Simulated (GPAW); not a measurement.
# Bi2SO2 (Pnnm): G0W0 with GPAW, start to end

Wanted: ground state, empty states, screening and self-energy for Bi2SO2 (Pnnm).

Calculated with GPAW 26.7.0; LDA and many-body steps on it, plane waves.

Report form: the programs' logs are mostly left out.

### 1. The structure

Symmetry: Pnnm, No. 58, orthorhombic system. Conventional cell: a = 3.877 Å, b = 11.964 Å, c = 3.843 Å, α = 90.00°, β = 90.00°, γ = 90.00°. Nearest to Bi lie 4 O at 2.24 to 2.38 Å and 2 S at 3.05 Å. Nearest to S lie 4 Bi at 3.05 Å. Nearest to O lie 4 Bi at 2.24 to 2.38 Å. Farther neighbours and most contacts between anions are not listed.

The cell and positions are those that the Materials Project relaxed with its own functionals (PBE, PBE+U or r2SCAN), kept fixed. Spin-orbit coupling is left out unless a step names it.

### 2. Ground state

This step: GPAW 26.7.0; DFT, LDA, plane waves, PAW.

The ground-state density comes first.

run.py reads:

```python
import json
import numpy as np
from gpaw.mpi import world
from ase import Atoms
from gpaw import GPAW, PW, FermiDirac

atoms = Atoms(['Bi', 'Bi', 'Bi', 'Bi', 'S', 'S', 'O', 'O', 'O', 'O'],
    cell=[[3.8772959500, 0.0000000000, 0.0000000000],
      [0.0000000000, 11.9636884400, 0.0000000000],
      [0.0000000000, 0.0000000000, 3.8426028900]],
    scaled_positions=[[0.4193374000, 0.8561208300, 0.5000000000],
      [0.5806626000, 0.1438791700, 0.5000000000],
      [0.9193374000, 0.6438791700, 0.0000000000],
      [0.0806626000, 0.3561208300, 0.0000000000],
      [0.0000000000, 0.0000000000, 0.0000000000],
      [0.5000000000, 0.5000000000, 0.5000000000],
      [0.4409972500, 0.7491085300, 0.0000000000],
      [0.5590027500, 0.2508914700, 0.0000000000],
      [0.9409972500, 0.7508914700, 0.5000000000],
      [0.0590027500, 0.2491085300, 0.5000000000]],
    pbc=(True, True, True))
calc = GPAW(mode=PW(600),
    xc='LDA',
    kpts={'size': (6, 2, 6), 'gamma': True},
    occupations=FermiDirac(0.001),
    nbands=-11,
    convergence={'density': 1e-6, 'bands': -3},
    maxiter=100,
    txt='gs.txt')
atoms.calc = calc
res = {'energy': atoms.get_potential_energy()}
kpts = calc.get_ibz_k_points()
res['kpts'] = kpts
res['eigenvalues'] = [calc.get_eigenvalues(kpt=k) for k in range(len(kpts))]
res['n_electrons'] = calc.get_number_of_electrons()
calc.write('gs.gpw')

if world.rank == 0:
    with open('result.json', 'w') as f:
        json.dump(res, f, default=lambda x: x.tolist())
```

Launch:

```console
mpirun -n 8 gpaw python run.py
```

It took 2.6 min on 8 MPI ranks of Arm Neoverse V1, shared host; peak memory 2.2 GiB; 17 min of CPU time.

This step gave:

```
total energy               : -64.6550 eV
gap                        : 0.7375 eV
k of the valence top       : 0.5, 0.5, 0
k of the conduction bottom : 0, 0, 0
least direct gap           : 1.074 eV
```

The gap is indirect, with the least direct gap 0.34 eV higher.

### 3. Bands along the symmetry lines

The cheap functional maps the bands first; the places of the edges decide which points the dearer methods must see.

run.py reads:

```python
import json
import numpy as np
from gpaw.mpi import world
from gpaw import GPAW

path = [[0.000000, 0.000000, 0.000000],
    [0.062500, 0.000000, 0.000000],
    [0.125000, 0.000000, 0.000000],
    [0.187500, 0.000000, 0.000000],
    [0.250000, 0.000000, 0.000000],
    [0.312500, 0.000000, 0.000000],
    [0.375000, 0.000000, 0.000000],
    [0.437500, 0.000000, 0.000000],
    [0.500000, 0.000000, 0.000000],
    [0.500000, 0.062500, 0.000000],
    [0.500000, 0.125000, 0.000000],
    [0.500000, 0.187500, 0.000000],
    [0.500000, 0.250000, 0.000000],
    [0.500000, 0.312500, 0.000000],
    [0.500000, 0.375000, 0.000000],
    [0.500000, 0.437500, 0.000000],
    [0.500000, 0.500000, 0.000000],
    [0.437500, 0.500000, 0.000000],
    [0.375000, 0.500000, 0.000000],
    [0.312500, 0.500000, 0.000000],
    [0.250000, 0.500000, 0.000000],
    [0.187500, 0.500000, 0.000000],
    [0.125000, 0.500000, 0.000000],
    [0.062500, 0.500000, 0.000000],
    [0.000000, 0.500000, 0.000000],
    [0.000000, 0.437500, 0.000000],
    [0.000000, 0.375000, 0.000000],
    [0.000000, 0.312500, 0.000000],
    [0.000000, 0.250000, 0.000000],
    [0.000000, 0.187500, 0.000000],
    [0.000000, 0.125000, 0.000000],
    [0.000000, 0.062500, 0.000000],
    [0.000000, 0.000000, 0.000000],
    [0.000000, 0.000000, 0.062500],
    [0.000000, 0.000000, 0.125000],
    [0.000000, 0.000000, 0.187500],
    [0.000000, 0.000000, 0.250000],
    [0.000000, 0.000000, 0.312500],
    [0.000000, 0.000000, 0.375000],
    [0.000000, 0.000000, 0.437500],
    [0.000000, 0.000000, 0.500000],
    [0.062500, 0.000000, 0.500000],
    [0.125000, 0.000000, 0.500000],
    [0.187500, 0.000000, 0.500000],
    [0.250000, 0.000000, 0.500000],
    [0.312500, 0.000000, 0.500000],
    [0.375000, 0.000000, 0.500000],
    [0.437500, 0.000000, 0.500000],
    [0.500000, 0.000000, 0.500000],
    [0.500000, 0.062500, 0.500000],
    [0.500000, 0.125000, 0.500000],
    [0.500000, 0.187500, 0.500000],
    [0.500000, 0.250000, 0.500000],
    [0.500000, 0.312500, 0.500000],
    [0.500000, 0.375000, 0.500000],
    [0.500000, 0.437500, 0.500000],
    [0.500000, 0.500000, 0.500000],
    [0.437500, 0.500000, 0.500000],
    [0.375000, 0.500000, 0.500000],
    [0.312500, 0.500000, 0.500000],
    [0.250000, 0.500000, 0.500000],
    [0.187500, 0.500000, 0.500000],
    [0.125000, 0.500000, 0.500000],
    [0.062500, 0.500000, 0.500000],
    [0.000000, 0.500000, 0.500000],
    [0.000000, 0.437500, 0.500000],
    [0.000000, 0.375000, 0.500000],
    [0.000000, 0.312500, 0.500000],
    [0.000000, 0.250000, 0.500000],
    [0.000000, 0.187500, 0.500000],
    [0.000000, 0.125000, 0.500000],
    [0.000000, 0.062500, 0.500000],
    [0.000000, 0.000000, 0.500000],
    [0.500000, 0.000000, 0.000000],
    [0.500000, 0.000000, 0.062500],
    [0.500000, 0.000000, 0.125000],
    [0.500000, 0.000000, 0.187500],
    [0.500000, 0.000000, 0.250000],
    [0.500000, 0.000000, 0.312500],
    [0.500000, 0.000000, 0.375000],
    [0.500000, 0.000000, 0.437500],
    [0.500000, 0.000000, 0.500000],
    [0.000000, 0.500000, 0.000000],
    [0.000000, 0.500000, 0.062500],
    [0.000000, 0.500000, 0.125000],
    [0.000000, 0.500000, 0.187500],
    [0.000000, 0.500000, 0.250000],
    [0.000000, 0.500000, 0.312500],
    [0.000000, 0.500000, 0.375000],
    [0.000000, 0.500000, 0.437500],
    [0.000000, 0.500000, 0.500000],
    [0.500000, 0.500000, 0.000000],
    [0.500000, 0.500000, 0.062500],
    [0.500000, 0.500000, 0.125000],
    [0.500000, 0.500000, 0.187500],
    [0.500000, 0.500000, 0.250000],
    [0.500000, 0.500000, 0.312500],
    [0.500000, 0.500000, 0.375000],
    [0.500000, 0.500000, 0.437500],
    [0.500000, 0.500000, 0.500000]]
calc = GPAW('gs.gpw').fixed_density(kpts=path,
    symmetry='off',
    nbands=58,
    convergence={'bands': 54},
    txt='bands.txt')
res = {}
kpts = calc.get_ibz_k_points()
res['kpts'] = kpts
res['eigenvalues'] = [calc.get_eigenvalues(kpt=k) for k in range(len(kpts))]
res['n_electrons'] = calc.get_number_of_electrons()

if world.rank == 0:
    with open('result.json', 'w') as f:
        json.dump(res, f, default=lambda x: x.tolist())
```

Launch:

```console
mpirun -n 8 gpaw python run.py
```

The job ended after 2.6 min (8 MPI ranks; peak memory 2.9 GiB).

Numbers from this step:

```yaml
gap: 0.7375 eV
k_of_the_valence_top: 0.5, 0.5, 0
k_of_the_conduction_bottom: 0, 0, 0
least_direct_gap: 1.074 eV
```

The gap is 0.737 eV, as in the run before at this level.

The electronic bands at the labelled points (eV, zero at the top of the highest filled band):

```
    point  band 45  band 46  band 47  band 48  band 49  band 50  band 51  band 52
        Γ    -0.94    -0.60    -0.42    -0.34     0.74     1.37     3.19     3.28
  halfway    -0.65    -0.54    -0.41    -0.33     2.65     2.74     3.44     3.62
        X    -0.21    -0.21     0.00     0.00     2.74     2.74     3.84     3.84
  halfway    -0.21    -0.21     0.00     0.00     2.76     2.76     3.83     3.83
        S    -0.21    -0.21     0.00     0.00     2.77     2.77     3.83     3.83
  halfway    -0.54    -0.54    -0.38    -0.38     2.74     2.74     3.31     3.31
        Y    -0.80    -0.80    -0.59    -0.59     1.20     1.20     3.60     3.60
  halfway    -0.89    -0.66    -0.50    -0.44     0.90     1.36     3.32     3.44
        Γ    -0.94    -0.60    -0.42    -0.34     0.74     1.37     3.19     3.28
  halfway    -0.61    -0.48    -0.45    -0.28     2.53     2.77     3.42     3.47
        Z    -0.08    -0.08    -0.07    -0.07     2.76     2.76     3.82     3.82
  halfway    -1.12    -1.12    -0.95    -0.95     2.90     2.90     3.02     3.02
        U    -1.56    -1.56    -0.76    -0.76     1.24     1.24     3.62     3.62
  halfway    -1.59    -1.59    -0.82    -0.82     1.55     1.55     3.13     3.13
        R    -1.59    -1.59    -0.88    -0.88     2.23     2.23     2.30     2.30
  halfway    -1.33    -1.33    -0.68    -0.68     2.62     2.62     3.17     3.17
        T    -0.14    -0.14    -0.02    -0.02     2.79     2.79     3.81     3.81
  halfway    -0.12    -0.12    -0.04    -0.04     2.77     2.77     3.82     3.82
        Z    -0.08    -0.08    -0.07    -0.07     2.76     2.76     3.82     3.82
jump to X    -0.21    -0.21     0.00     0.00     2.74     2.74     3.84     3.84
  halfway    -1.21    -1.21    -1.05    -1.05     3.00     3.00     3.04     3.04
        U    -1.56    -1.56    -0.76    -0.76     1.24     1.24     3.62     3.62
jump to Y    -0.80    -0.80    -0.59    -0.59     1.20     1.20     3.60     3.60
  halfway    -0.55    -0.55    -0.33    -0.33     2.69     2.69     3.26     3.26
        T    -0.14    -0.14    -0.02    -0.02     2.79     2.79     3.81     3.81
jump to S    -0.21    -0.21     0.00     0.00     2.77     2.77     3.83     3.83
```

### 4. Empty states on the mesh, 4×2×4 mesh, 222 bands

The sums over transitions need many empty states on a uniform mesh; this step solves for them.

run.py reads:

```python
import json
import numpy as np
from gpaw.mpi import world
from gpaw import GPAW

calc = GPAW('gs.gpw').fixed_density(kpts={'size': (4, 2, 4), 'gamma': True},
    nbands=259,
    convergence={'bands': 222},
    update_fermi_level=True,
    txt='nscf.txt')
calc.write('full.gpw', mode='all')
res = {}
kpts = calc.get_ibz_k_points()
res['kpts'] = kpts
res['eigenvalues'] = [calc.get_eigenvalues(kpt=k) for k in range(len(kpts))]
res['n_electrons'] = calc.get_number_of_electrons()

if world.rank == 0:
    with open('result.json', 'w') as f:
        json.dump(res, f, default=lambda x: x.tolist())
```

Launch:

```console
mpirun -n 8 gpaw python run.py
```

The job ended after 5 min (8 MPI ranks; peak memory 2.6 GiB; 33 min of CPU time).

This step gave:

| Property | Result |
| --- | --- |
| gap | 0.7375 eV |
| k of the valence top | 0.5, 0.5, 0 |
| k of the conduction bottom | 0, 0, 0 |
| least direct gap | 1.074 eV |
| k points computed | 18 |
| lowest point of the top converged band, above the valence top | 48.65 eV |

On this mesh the gap is 0.737 eV.

### 5. Screening and self-energy, 4×2×4 mesh, 212 bands, screening to 65 eV

Now the one-shot GW correction: screening in the RPA, then the self-energy of the levels asked for.

This step: G0W0 on LDA, plane waves, PAW.

run.py reads:

```python
import json
import numpy as np
from gpaw.mpi import world
from gpaw.response.g0w0 import G0W0

gw = G0W0('full.gpw',
    filename='gw',
    kpts=[0, 15],
    bands=(46, 50),
    ecut=65,
    nbands=212,
    integrate_gamma='WS',
    ppa=True)
gw.calculate()
res = {mode: {k: v for k, v in r.items() if k != 'sigma_eskwn'}
       for mode, r in gw.all_results.items()}

if world.rank == 0:
    with open('result.json', 'w') as f:
        json.dump(res, f, default=lambda x: x.tolist())
```

Launch:

```console
mpirun -n 8 gpaw python run.py
```

Run time: 9.5 min. Hardware: 8 MPI ranks; peak memory 4.9 GiB.

This step gave:

* G0W0 gap on the points computed: 1.100 eV
* least direct G0W0 gap on the computed points: 1.776 eV
* Z at the valence top: 0.7820
* Z at the conduction bottom: 0.8177
* starting gap on the mesh: 0.7375 eV
* k of the valence top: 0.5, 0.5, 0
* k of the conduction bottom: 0, 0, 0

The gap on the mesh goes from 0.74 eV to 1.10 eV, a correction of +0.36 eV.

Limits: finite bands, cutoff and mesh; model gap, bands may invert with spin-orbit coupling; no spin-orbit coupling; coarse k mesh. v1 is the top filled band, c1 the lowest empty one. Levels before and after the correction, in eV, zero at the valence-band top of each column:

```csv
,conduction bottom,valence top
Kohn-Sham,0.74,0.00
G0W0,1.10,0.00
```

```
                       level  energy (eV)
Kohn-Sham               Γ v2       -0.424
Kohn-Sham               Γ v1       -0.336
Kohn-Sham               Γ c1        0.737
Kohn-Sham               Γ c2        1.366
Kohn-Sham  (0.5 0.5 0) v2-v1        0.000
Kohn-Sham  (0.5 0.5 0) c1-c2        2.768
     G0W0               Γ v2       -0.833
     G0W0               Γ v1       -0.676
     G0W0               Γ c1        1.100
     G0W0               Γ c2        1.998
     G0W0  (0.5 0.5 0) v2-v1        0.000
     G0W0  (0.5 0.5 0) c1-c2        3.312
```

### 6. Where the time went

Times are wall times on 8 MPI ranks of Arm Neoverse V1, shared host, good to a factor of about two.

```
                          step     time  share  memory (GiB)
                  ground state  2.6 min   13 %           2.2
bands along the symmetry lines  2.6 min   13 %           2.9
      empty states on the mesh    5 min   25 %           2.6
     screening and self-energy  9.5 min   48 %           4.9
```

### 7. Outcome

```yaml
lda_gap: 0.74 eV, indirect
g0w0_gap_on_the_mesh: 1.10 eV
gw_settings: 4×2×4 mesh, 212 bands, screening to 65 eV, Godby-Needs plasmon pole
known_limits: not at the basis limit; no spin-orbit coupling; coarse k mesh
```

In words: G0W0 moves the gap on the mesh from 0.74 eV to 1.10 eV (+0.36 eV), with Z of 0.78 and 0.82 at the edges. Only 2 of the mesh's irreducible points were corrected, so a valley elsewhere could overtake. The dearest step here is «screening and self-energy». Bands and cutoff are finite, so the gap is not at the basis limit. The miss can reach some tenths of an eV and take either sign; the mesh is an error of its own. These stock PAW sets were not made for GW. In the G0W0 run levels were corrected at 2 k points alone, so a gap called «on the mesh» is the least over those, and an edge elsewhere would be missed. The 4×2×4 mesh is coarse for this cell, which bears on the long-range parts of exchange and screening. Where an edge is built on 6p states of lead, bismuth or thallium, scalar-relativistic gaps usually stand too wide, by a few tenths to over one eV. The many-body steps are scalar-relativistic: spin-orbit coupling is not in them.

[Paths, hosts, dates, memory and timing lines, banners, echoed tables and standing remarks are left out of the program output.]

[Logs are printed without paths, hosts, clocks, repeated set-up lines and the standing remarks that a program may print on its own settings, such as how far it seeks lower states.]

[Runs of the session that timed out or met a known fault of the program may be left out.]

[Hosts, paths, dates, database ids (printed as entryN), source tags and the programs' standing remarks are cut or masked in the printed files.]
